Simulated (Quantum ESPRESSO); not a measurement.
# Calculated records

```json
{"subject": "Simulated XPS, UPS and emission spectra of AgI", "lattice_ang": [[0.0, 3.2365, 3.2365], [3.2365, 0.0, 3.2365], [3.2365, 3.2365, 0.0]], "atoms": [["I", 0.75, 0.75, 0.75], ["Ag", 0.0, 0.0, 0.0]], "method": "DFT, LDA, plane waves, ultrasoft GBRV pseudopotentials, scalar-relativistic (and 1 further level or step)", "program": "Quantum ESPRESSO 7.5", "settings_of_one_run": "cutoff 544.2 eV, 8×8×8 k-mesh, fd occupations, smearing width 0.02 eV, gbrv-lda-1.5, 21 bands, photon energies (21.2, 100, 1486.7, 5950) eV, gaussian fwhm 0.35 eV, lorentzian fwhm at zero 0.2 eV, sample temperature 300 K, light unpolarised, analyser angle 60 deg from the beam (unpolarised) or the polarisation (linear), emission gaussian fwhm 0.8 eV, DOS method Gaussian", "cost": "14 runs, 98 s in all on 4 MPI ranks of Intel Xeon Platinum 8488C (Sapphire Rapids), shared host (the runs of this entry)", "notes": "The database entry behind the starting cell differs from later determinations by our own check (about 0.3 % short). These are Kohn–Sham levels; self-energy shifts and satellites are missing. Semilocal Kohn–Sham gaps are too small as a rule. Spin–orbit coupling is left out, which matters for the heavy atoms here.", "results": {"least_gap_on_the_mesh_and_the_path": "1.05 eV", "strongest_listed_peak_within_13_ev_of_the_zero_at_1486p7_ev": "3.1 eV binding, mostly Ag 4d", "strongest_listed_peak_within_13_ev_of_the_zero_at_21p2_ev": "3.1 eV binding, mostly Ag 4d", "ag_4d_centre_of_the_filled_part": "-3.13 eV (9.9 states an atom)", "lda": "gap 1.05 eV, highest Al Kα peak within 13 eV at 3.1 eV (Ag 4d)", "volume_x_1p04": "gap 1.05 eV, highest Al Kα peak within 13 eV at 3.0 eV (Ag 4d)", "other_settings_2": "gap 1.05 eV, highest Al Kα peak within 13 eV at 3.1 eV (Ag 4d)"}}
```

[Logs are printed without paths, hosts, clocks, repeated set-up lines and the standing remarks that a program may print on its own settings, such as how far it seeks lower states.]

[Hosts, paths, dates, database ids (printed as entryN), source tags and the programs' standing remarks are cut or masked in the printed files.]

[Maps of the electrostatic potential energy from the unnamed code leave out the sawtooth potential of an applied field or a dipole correction, so their vacuum need not be flat; work functions include it.]

[Peak lists hold at most the 14 tallest peaks of each spectrum; further lines can be left out.]
